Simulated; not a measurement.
# The interstitial Li_i (void) in Si3N4 (P6_3/m) at charge 0

Wanted: the geometry of Li_i (void) at charge 0 in Si3N4 (P6_3/m), and the states that it brings. We take a cell of 126 host atoms with 1 Li put in.

Method: plane-wave PAW DFT, PBEsol; relaxation and single points of a defect supercell.

## Step 1: Set-up

The cell holds 127 atoms: 54 Si, 72 N and 1 Li. Cell: a = 13.206 Å, b = 13.206 Å, c = 8.731 Å, α = 90.0°, β = 90.0°, γ = 120.0°. It derives from Si3N4 (space group P6_3/m). Nearest the centre at fractional (0.000, 1.000, 0.667): Li127 at 0.00 Å, N121 at 2.52 Å, N117 at 2.52 Å, N112 at 2.52 Å, N76 at 2.52 Å, N69 at 2.52 Å, N84 at 2.52 Å, Si102 at 2.79 Å.

The host's dielectric constants go in as inputs: (4.29, 4.29, 4.37) for the electrons alone, (8.29, 8.29, 8.25) with the ions, from a response run on this crystal (DFPT, PBEsol) at that run's own cell.

The cell's shortest repeat is 8.7 Å.

Spin is on, and the cell's moment is fixed at 1 μB.

## Step 2: Relaxation, PBEsol

Each atom starts 0.05 Å or so off its site in a random direction: a symmetric start keeps its symmetry, and would miss off-centre moves and Jahn–Teller distortions. Forces are taken at one point at (¼, ¼, ¼). The electron count is odd, so at least one spin is unpaired; this run locks the moment at 1 μB.

Input file q0_M1.relax/input.yaml:

```yaml
crystal:
  lattice:
    - [11.43668588, 6.60297367, 0.0]
    - [-11.43668588, 6.60297367, 0.0]
    - [0.0, 0.0, 2.91025578]
  atoms:
    - { symbol: Si, position: [0.01950046, 0.80655545, 0.75] }
    - { symbol: Si, position: [0.3528338, 0.47322211, 0.75] }
    - { symbol: Si, position: [0.68616713, 0.13988878, 0.75] }
    - { symbol: Si, position: [0.21294502, 0.01950046, 0.25] }
    - { symbol: Si, position: [0.54627835, 0.68616713, 0.25] }
    - { symbol: Si, position: [0.87961168, 0.3528338, 0.25] }
    - { symbol: Si, position: [0.13988878, 0.45372165, 0.25] }
    - { symbol: Si, position: [0.47322211, 0.12038832, 0.25] }
    - { symbol: Si, position: [0.80655545, 0.78705498, 0.25] }
    - { symbol: Si, position: [0.19344455, 0.21294502, 0.75] }
    - { symbol: Si, position: [0.52677789, 0.87961168, 0.75] }
    - { symbol: Si, position: [0.86011122, 0.54627835, 0.75] }
    - { symbol: Si, position: [0.12038832, 0.6471662, 0.75] }
    - { symbol: Si, position: [0.45372165, 0.31383287, 0.75] }
    - { symbol: Si, position: [0.78705498, 0.98049954, 0.75] }
    - { symbol: Si, position: [0.31383287, 0.86011122, 0.25] }
    - { symbol: Si, position: [0.6471662, 0.52677789, 0.25] }
    - { symbol: Si, position: [0.98049954, 0.19344455, 0.25] }
    - { symbol: "N", position: [0.0, 0.66666667, 0.75] }
    - { symbol: "N", position: [0.33333333, 0.33333333, 0.75] }
    - { symbol: "N", position: [0.66666667, 0.0, 0.75] }
    - { symbol: "N", position: [0.0, 0.33333333, 0.25] }
    - { symbol: "N", position: [0.33333333, 0.0, 0.25] }
    - { symbol: "N", position: [0.66666667, 0.66666667, 0.25] }
    - { symbol: "N", position: [0.21345843, 0.45653274, 0.75] }
    - { symbol: "N", position: [0.54679176, 0.12319941, 0.75] }
    - { symbol: "N", position: [0.8801251, 0.78986608, 0.75] }
    - { symbol: "N", position: [0.09025902, 0.8801251, 0.25] }
    - { symbol: "N", position: [0.42359235, 0.54679176, 0.25] }
    - { symbol: "N", position: [0.75692569, 0.21345843, 0.25] }
    - { symbol: "N", position: [0.12319941, 0.57640765, 0.25] }
    - { symbol: "N", position: [0.45653274, 0.24307431, 0.25] }
    - { symbol: "N", position: [0.78986608, 0.90974098, 0.25] }
    - { symbol: "N", position: [0.21013392, 0.09025902, 0.75] }
    - { symbol: "N", position: [0.54346726, 0.75692569, 0.75] }
    - { symbol: "N", position: [0.87680059, 0.42359235, 0.75] }
    - { symbol: "N", position: [0.1198749, 0.21013392, 0.25] }
    - { symbol: "N", position: [0.45320824, 0.87680059, 0.25] }
    - { symbol: "N", position: [0.78654157, 0.54346726, 0.25] }
    - { symbol: "N", position: [0.24307431, 0.78654157, 0.75] }
    - { symbol: "N", position: [0.57640765, 0.45320824, 0.75] }
    - { symbol: "N", position: [0.90974098, 0.1198749, 0.75] }
  supercell: [1, 1, 3]
  defects: [{ interstitial: { symbol: Li, position: [0.0, 1.0, 0.666667] } }]
basis:
  ecutwfc: 420
  xc_grid: 2
hamiltonian:
  xc: pbesol
  pseudopotentials: { kind: paw, paw: { folder: soft_1 }, xc_functional: pbe }
kpoints:
  mp_grid: { grid: [1, 1, 1], shift: [0.25, 0.25, 0.25] }
magnetization:
  spin_polarized: true
  initial_magnetization: 1
  spin_locking: { lock_magnetization: hard }
scf:
  occupations: { method: fixed }
  max_iter: 60
output:
  forces: true
  charged_corrections: { epsilon: [4.29, 4.29, 4.37], static_epsilon: [8.29, 8.29, 8.25] }
relax:
  f_tol: 0.02
  max_steps: 80
  random_displacement: { amplitude: 0.05, seed: 6571 }
checkpoint:
  write: "../q0_M1.relax.run"
  compress: false
  write_wavefunctions: true
  write_every: 100000
```

The run is started by

```
$ dft run input.yaml --threads 4 --pin off --max-ram 15073MiB --backend cpu --events-out ev --progress --plain --runs-dir out
```

Numbers of over 12 decimals in the logs are rounded to 6 here.

What it wrote:

```text
[... repeated set-up lines and file paths are left out, and long positions are rounded to six places ...]
Engine: dft, aarch64-unknown-linux-gnu
Pseudopotentials: kind: paw
Pseudopotential: Si, paw, valence charge 4, recommended cutoff 420 eV (normal), soft_1/Si.paw
Pseudopotential: N, paw, valence charge 5, recommended cutoff 420 eV (normal), soft_1/N.paw
Pseudopotential: Li, paw, valence charge 3, recommended cutoff 420 eV (normal), soft_1/Li.paw
Functional definition: PBEsol
  exchange = pbesol_x
  correlation = pbesol_c
Crystal: 127 atoms, lattice volume = 1318.628 Å³
Basis set: ecut = 420 eV, 25805 PW (Γ), exchange–correlation on 180×180×120 points (8 copies of the dense FFT grid, shifted against one another)
Bands: 417, of which v1, the nominal top of the filled ones, is band 290 counted from 1 (289 counted from 0)
Symmetry: 1 space group operations
k-points: 1
Non-local potential: Si, projectors of the file, l = 0: 2, l = 1: 2, l = 2: 1
Non-local potential: N, projectors of the file, l = 0: 2, l = 1: 2, l = 2: 1
Non-local potential: Li, projectors of the file, l = 0: 3, l = 1: 2, l = 2: 1
PAW form: soft (Blöchl's): semilocal exchange-correlation on the pseudo side does not see the compensation charge
PAW frozen core: Si, regenerated for the run's functional, and the local potential with it (the file was generated under x = pbe(κ = 0.804, μ = 0.219515), c = pbe(β = 0.066725))
PAW frozen core: N, regenerated for the run's functional, and the local potential with it (the file was generated under x = pbe(κ = 0.804, μ = 0.219515), c = pbe(β = 0.066725))
PAW one-centre angular grid: Si, 110 points (default); XC on 64 Gauss nodes
PAW one-centre angular grid: N, 110 points (default); XC on 64 Gauss nodes
PAW one-centre angular grid: Li, 110 points (default); XC on 64 Gauss nodes
Initial density: superposition of atomic densities (chi_scale 0.1, normalization cell, long waves kept (reshape's long-wave potential 0.21 eV rms))
Starting moments: Σ|m| = 1 μB on 127 of 127 sites
Initial wavefunctions: pseudopotential atomic-orbital guess
Functional: x = pbesol(κ = 0.804, μ = 0.123457), c = pbesol(β = 0.046)
SCF iter   1: F=—  HF=-61255.986662 eV  |F-HF|=—  |Δ(HF+E_count)|=         —  Δρ=7.38e-2 (↑7.36e-2 ↓7.38e-2)  dr2=3.01e2  dr2_m=1.85e-2  M=1.000 μB ∫|m|=1.004 μB  β_m=0.30  ethr=3.10e-3  ⟨swp⟩=7.0  Hψ=3311  notcnv=0  defer=239
preconditioner: auto → Resta (q_TF=auto, 2.379 Å⁻¹)  ε∞=3.6  [insulator: Δε(μ)=0.197 eV  Ē_g=15.331 eV  n_scr=282 (ndim 8)  ℏωp=24.6 eV  f_vac=0.007  ε∞_Penn≈3.6]
spin=Collinear: Resta preconditioning applied to the charge; magnetization (m = ρ↑ − ρ↓) channel mixes plain (no charge-response kernel on spin).
SCF iter   2: F=—  HF=-61183.119646 eV  |F-HF|=—  |Δ(HF+E_count)|=    7.29e1  Δρ=3.77e-2 (↑3.72e-2 ↓3.77e-2)  dr2=7.56e1  dr2_m=7.30e-3  M=1.000 μB ∫|m|=1.004 μB  β_m=0.44  ethr=3.10e-3  ⟨swp⟩=3.0  Hψ=1447  notcnv=0  defer=244
SCF iter   3: F=—  HF=-61161.743528 eV  |F-HF|=—  |Δ(HF+E_count)|=    2.14e1  Δρ=1.39e-2 (↑1.39e-2 ↓1.39e-2)  dr2=5.34e0  dr2_m=4.35e-3  M=1.000 μB ∫|m|=1.300 μB  β_m=0.69  ethr=3.10e-3  ⟨swp⟩=3.0  Hψ=1742  notcnv=0  defer=245
SCF iter   4: F=—  HF=-61160.868176 eV  |F-HF|=—  |Δ(HF+E_count)|=   8.75e-1  Δρ=2.22e-3 (↑2.22e-3 ↓1.93e-3)  dr2=3.03e-1  dr2_m=5.84e-3  M=1.000 μB ∫|m|=1.184 μB  β_m=0.64  ethr=9.22e-4  ⟨swp⟩=3.5  Hψ=1301  notcnv=0  defer=250
SCF iter   5: F=—  HF=-61160.861877 eV  |F-HF|=—  |Δ(HF+E_count)|=   6.30e-3  Δρ=8.19e-4 (↑7.86e-4 ↓8.19e-4)  dr2=3.92e-2  dr2_m=7.31e-4  M=1.000 μB ∫|m|=1.151 μB  β_m=0.78  ethr=5.23e-5  ⟨swp⟩=4.0  Hψ=970  notcnv=0  defer=251
SCF iter   6: F=—  HF=-61160.881016 eV  |F-HF|=—  |Δ(HF+E_count)|=   1.91e-2  Δρ=4.27e-4 (↑4.27e-4 ↓3.08e-4)  dr2=1.58e-2  dr2_m=3.02e-4  M=1.000 μB ∫|m|=1.122 μB  β_m=0.84  ethr=6.78e-6  ⟨swp⟩=4.5  Hψ=1240  notcnv=0  defer=251
SCF iter   7: F=—  HF=-61160.886316 eV  |F-HF|=—  |Δ(HF+E_count)|=   5.30e-3  Δρ=2.12e-4 (↑2.12e-4 ↓1.68e-4)  dr2=3.41e-3  dr2_m=4.52e-5  M=1.000 μB ∫|m|=1.111 μB  β_m=0.76  ethr=2.73e-6  ⟨swp⟩=4.0  Hψ=974  notcnv=0  defer=251
SCF iter   8: F=—  HF=-61160.886416 eV  |F-HF|=—  |Δ(HF+E_count)|=   1.01e-4  Δρ=6.49e-5 (↑6.49e-5 ↓5.93e-5)  dr2=2.77e-4  dr2_m=2.49e-6  M=1.000 μB ∫|m|=1.110 μB  β_m=0.84  ethr=5.90e-7  ⟨swp⟩=2.0  Hψ=1129  notcnv=0  defer=251
SCF iter   9: F=—  HF=-61160.886797 eV  |F-HF|=—  |Δ(HF+E_count)|=   3.80e-4  Δρ=2.82e-5 (↑2.82e-5 ↓2.61e-5)  dr2=5.88e-5  dr2_m=6.63e-7  M=1.000 μB ∫|m|=1.110 μB  β_m=0.83  ethr=4.79e-8  ⟨swp⟩=2.5  Hψ=1172  notcnv=0  defer=251
SCF iter  10: F=—  HF=-61160.886850 eV  |F-HF|=—  |Δ(HF+E_count)|=   5.34e-5  Δρ=7.90e-6 (↑7.90e-6 ↓7.78e-6)  dr2=3.72e-6  dr2_m=7.68e-8  M=1.000 μB ∫|m|=1.110 μB  β_m=0.87  ethr=1.73e-9  ⟨swp⟩=2.5  Hψ=2588  notcnv=0
SCF iter  11: F=-61160.886855 eV  HF=-61160.886855 eV  |F-HF|=1.83e-7  |Δ(HF+E_count)|=   5.00e-6  Δρ=3.64e-6 (↑3.64e-6 ↓3.56e-6)  dr2=6.35e-7  dr2_m=1.02e-8  M=1.000 μB ∫|m|=1.110 μB  ethr=6.43e-10  ⟨swp⟩=3.5  Hψ=1855  notcnv=0
SCF 1 converged in 11 iterations: F = -61160.886855 eV  dr2 = 6.35e-7
  greatest PAW one-centre occupation: 1.000 electrons in one spin orbital (limit 2), on the Li atom at site 126 (counted from 0), in its partial waves of l = 0
relax step   1: F+E_penalty+E_count = -61160.88685481 eV  Δ(F+E_penalty+E_count) = +0.000e0 eV  max|allowed force component| = 2.595e0 eV/Å  Δτ_max = 0.0000 Å  (11 SCF iters, dr2 threshold 1.00e-5 eV, accepted)
[... the SCF cycles and remarks between the steps are left out from here to the last step ...]
relax step   2: F+E_penalty+E_count = -61163.63328171 eV  Δ(F+E_penalty+E_count) = -2.746e0 eV  max|allowed force component| = 1.618e0 eV/Å  Δτ_max = 0.0498 Å  (7 SCF iters, dr2 threshold 1.00e-4 eV, accepted)
relax step   3: F+E_penalty+E_count = -61165.21657427 eV  Δ(F+E_penalty+E_count) = -1.583e0 eV  max|allowed force component| = 2.705e-1 eV/Å  Δτ_max = 0.0721 Å  (6 SCF iters, dr2 threshold 1.00e-4 eV, accepted)
relax step   4: F+E_penalty+E_count = -61165.24458139 eV  Δ(F+E_penalty+E_count) = -2.801e-2 eV  max|allowed force component| = 7.301e-2 eV/Å  Δτ_max = 0.0163 Å  (6 SCF iters, dr2 threshold 4.57e-6 eV, accepted)
relax step   5: F+E_penalty+E_count = -61165.24879916 eV  Δ(F+E_penalty+E_count) = -4.218e-3 eV  max|allowed force component| = 2.824e-2 eV/Å  Δτ_max = 0.0073 Å  (7 SCF iters, accepted)
SCF iter   1: F=—  HF=-61165.250336 eV  |F-HF|=—  |Δ(HF+E_count)|=         —  Δρ=1.62e-4 (↑1.62e-4 ↓1.57e-4)  dr2=1.05e-3  dr2_m=7.70e-6  M=1.000 μB ∫|m|=1.123 μB  β_m=0.30  ethr=1.85e-6  ⟨swp⟩=5.0  Hψ=1596  notcnv=0  defer=251
SCF iter   2: F=—  HF=-61165.250145 eV  |F-HF|=—  |Δ(HF+E_count)|=   1.90e-4  Δρ=1.18e-4 (↑1.18e-4 ↓1.14e-4)  dr2=5.43e-4  dr2_m=4.37e-6  M=1.000 μB ∫|m|=1.123 μB  β_m=0.65  ethr=1.82e-7  ⟨swp⟩=1.5  Hψ=851  notcnv=0  defer=250
SCF iter   3: F=—  HF=-61165.250001 eV  |F-HF|=—  |Δ(HF+E_count)|=   1.44e-4  Δρ=1.78e-5 (↑1.78e-5 ↓1.73e-5)  dr2=9.58e-6  dr2_m=1.22e-7  M=1.000 μB ∫|m|=1.123 μB  β_m=0.65  ethr=9.38e-8  ⟨swp⟩=2.0  Hψ=1025  notcnv=0  defer=242
SCF iter   4: F=—  HF=-61165.249515 eV  |F-HF|=—  |Δ(HF+E_count)|=   4.87e-4  Δρ=6.71e-6 (↑6.71e-6 ↓6.18e-6)  dr2=1.46e-6  dr2_m=3.16e-8  M=1.000 μB ∫|m|=1.123 μB  β_m=0.76  ethr=1.65e-9  ⟨swp⟩=2.0  Hψ=1168  notcnv=0  defer=242
SCF iter   5: F=—  HF=-61165.249515 eV  |F-HF|=—  |Δ(HF+E_count)|=   2.17e-7  Δρ=2.73e-6 (↑2.73e-6 ↓2.66e-6)  dr2=3.55e-7  dr2_m=5.95e-9  M=1.000 μB ∫|m|=1.123 μB  β_m=0.76  ethr=2.51e-10  ⟨swp⟩=2.0  Hψ=992  notcnv=0  defer=242
SCF iter   6: F=-61165.249515 eV  HF=-61165.249515 eV  |F-HF|=9.02e-10  |Δ(HF+E_count)|=   2.43e-8  Δρ=9.20e-7 (↑9.20e-7 ↓8.43e-7)  dr2=3.28e-8  dr2_m=4.56e-10  M=1.000 μB ∫|m|=1.123 μB  ethr=1.73e-11  ⟨swp⟩=4.5  Hψ=2093  notcnv=0
SCF 6 converged in 6 iterations: F = -61165.249515 eV  dr2 = 3.28e-8
relax step   6: F+E_penalty+E_count = -61165.24951480 eV  Δ(F+E_penalty+E_count) = -7.156e-4 eV  max|allowed force component| = 1.278e-2 eV/Å  Δτ_max = 0.0040 Å  (6 SCF iters, accepted)
NSCF: frozen V_eff on 1 k-points
the band table was solved once a step of the walk had ended and its energy, with any forces and stress, was formed, with the checks that follow a solve (4409 applications of the Hamiltonian). They found nothing against the state; [...]
SCF converged after 6 iterations
Stability checked in part: among states of this total moment the steps that led to this state did not find it unstable. No probe was made; neither looks for a lower state of another moment (fixed_total_moment; see scf.lower_state_search)
Magnetization: 1.0000 μB (290.0000 up, 289.0000 down)
Absolute magnetization: 1.1231 μB (∫|ρ↑−ρ↓|, with the PAW one-centre terms)
Spin contamination: 0.0005 ħ² per cell (⟨S²⟩ above its minimum at these occupations)
Per-site moments (μB) at R_I (Å): [(0.00413654, 0.713296), (0.00251883, 0.714600), (0.00115774, 0.713688), [... 124 left out ...]
Free energy (F): -61165.249515 eV
Harris-Foulkes:  -61165.249515 eV  (|F-HF|=9.02e-10)
Internal energy: -61165.249515 eV  (E = F + TS)
E sigma→0 (E₀):  -61165.249515 eV
Fermi energy:    12.654766 (↑ 12.654766, ↓ 7.946159) eV
--- Per-component energies (eV) ---
  E_band       = 454.104571
  E_kinetic    = 11973.650035
  E_local      = -18097.947512  (includes V_loc(G=0)·N_el)
  E_nonlocal   = 3653.415868
  E_hartree    = 6343.415930
  E_xc         = -7386.200480
  E_vxc        = -8147.647225  (∫ρ·V_xc dr)
  E_paw        = -35817.396980  (= ΣΔE_a)
  E_vpaw       = -1614.260844  (= ΣTr[D̂ρ^β])
  E_aug_tail   = 0.064733  (compensation charges beyond the density's cutoff)
  E_ewald      = -21837.978502
  E_core_change = 3.727392  (= ΣΔE_core)
  E_smearing   = -0.000000  (= −TS)
  E_closure    = -0.000000  (closes the sum)
  Σ components = -61165.249515   (vs F -61165.249515, Δ=0.00e0)
--- Forces (eV/Å), atoms counted from 1 ---
  atom   1  Si     0.00064012    -0.00324771    -0.00440618
  atom   2  Si     0.00040322     0.00533867     0.00011923
  [... 66 atoms left out ...]
  atom  69  N      0.00138160    -0.00340745    -0.00130561
  [... 6 atoms left out ...]
  atom  76  N     -0.00519271    -0.00639820    -0.00128623
  [... 7 atoms left out ...]
  atom  84  N      0.01277915    -0.00674148    -0.00136153
  [... 3 atoms left out ...]
  atom  88  Si     0.00691664    -0.00248267    -0.00088539
  [... 4 atoms left out ...]
  atom  93  Si    -0.00471270    -0.00453263     0.00161100
  [... 8 atoms left out ...]
  atom 102  Si    -0.00171324     0.00574548     0.00263382
  [... 9 atoms left out ...]
  atom 112  N     -0.00711512     0.00641945    -0.00034637
  [... 4 atoms left out ...]
  atom 117  N      0.00338665     0.00063261    -0.00082672
  [... 3 atoms left out ...]
  atom 121  N     -0.00159951     0.00160606     0.00189897
  [... 5 atoms left out ...]
  atom 127  Li    -0.00133940     0.00078201     0.00039509
  max |Σ_I F_I| component: 1.74e-5 eV/Å
--- Band table (eV) ---
  k-point 0 ↑: bands = ["-36.9454", "-9.7749", "-9.6168", "-9.5819", [... 409 left out ...] "17.2163", "17.2318", "17.2400", "17.2596"]
  k-point 0 ↓: bands = ["-36.9446", "-9.7649", "-9.6073", "-9.5726", [... 409 left out ...] "17.2295", "17.2520", "17.2581", "17.2767"]
--- Relaxed structure (6 steps of the walk, 6 accepted, 0 SCFs on fresh bases) ---
  F+E_penalty+E_count = -61165.24951480 eV   max|allowed force component| = 1.278e-2 eV/Å
  atoms:
    - { symbol: Si, position: [0.018975, 0.806065, 0.250569] }
    - { symbol: Si, position: [0.352769, 0.473590, 0.248867] }
    [... 66 atoms left out ...]
    - { symbol: N, position: [0.883500, 0.796245, 0.585003] }
    [... 6 atoms left out ...]
    - { symbol: N, position: [0.204175, 0.087667, 0.585275] }
    [... 7 atoms left out ...]
    - { symbol: N, position: [0.912958, 0.117030, 0.585318] }
    [... 3 atoms left out ...]
    - { symbol: Si, position: [0.216110, 0.020066, 0.752134] }
    [... 4 atoms left out ...]
    - { symbol: Si, position: [0.804780, 0.784258, 0.752018] }
    [... 8 atoms left out ...]
    - { symbol: Si, position: [0.980594, 0.196232, 0.752255] }
    [... 9 atoms left out ...]
    - { symbol: N, position: [0.087412, 0.883730, 0.750405] }
    [... 4 atoms left out ...]
    - { symbol: N, position: [0.796736, 0.912935, 0.750321] }
    [... 3 atoms left out ...]
    - { symbol: N, position: [0.116831, 0.203947, 0.750579] }
    [... 5 atoms left out ...]
    - { symbol: Li, position: [0.000313, 0.000179, 0.668511] }
```

Wall time 6.5 min (4 threads of Arm Neoverse V1, shared host); peak memory 5.6 GiB; 25 min of CPU time.

Relaxation path:

| step | energy less that of the first step (eV) | largest force component (eV/Å) |
| --- | --- | --- |
| 1 | 0.0000 | 2.5947 |
| 2 | -2.7464 | 1.6185 |
| 3 | -4.3297 | 0.2705 |
| 4 | -4.3577 | 0.0730 |
| 5 | -4.3619 | 0.0282 |
| 6 | -4.3627 | 0.0128 |

The atoms that moved most (Å, from the sites as typed, ahead of the random displacement, the mean shift of all atoms taken out):

| atom | dx | dy | dz | length |
| --- | --- | --- | --- | --- |
| N117 | 0.042 | 0.063 | 0.001 | 0.076 |
| N112 | -0.074 | 0.002 | 0.002 | 0.074 |
| N121 | 0.036 | -0.064 | 0.003 | 0.074 |
| N76 | -0.039 | -0.060 | 0.015 | 0.073 |
| N69 | -0.034 | 0.061 | 0.013 | 0.071 |
| N84 | 0.069 | -0.001 | 0.016 | 0.071 |
| Si88 | 0.030 | 0.021 | 0.017 | 0.040 |
| Si102 | -0.031 | 0.016 | 0.018 | 0.039 |

The largest force component ends at 0.0128 eV/Å, within the tolerance of 0.02 eV/Å. The energy fell by 4.36 eV, counted from the randomly displaced start.

Neighbours of Li127 at the end:

| atom | distance (Å) |
| --- | --- |
| N117 | 2.443 |
| N112 | 2.443 |
| N121 | 2.446 |
| N76 | 2.450 |
| N69 | 2.451 |
| N84 | 2.454 |
| Si93 | 2.823 |
| Si43 | 2.824 |
| Si88 | 2.824 |
| Si52 | 2.824 |
| Si102 | 2.825 |
| Si57 | 2.827 |

(Continued in part 2 of 2.)

[Logs are printed without paths, hosts, clocks, repeated set-up lines and the standing remarks that a program may print on its own settings, such as how far it seeks lower states.]

[Hosts, paths, dates, database ids (printed as entryN), source tags and the programs' standing remarks are cut or masked in the printed files.]

[A defect's name tells the site on which it was built; relaxed atoms can leave that site.]

[For some hosts the program warned that the k-mesh of the response run may be too coarse for force constants and the static dielectric constant; such warnings are not shown here.]
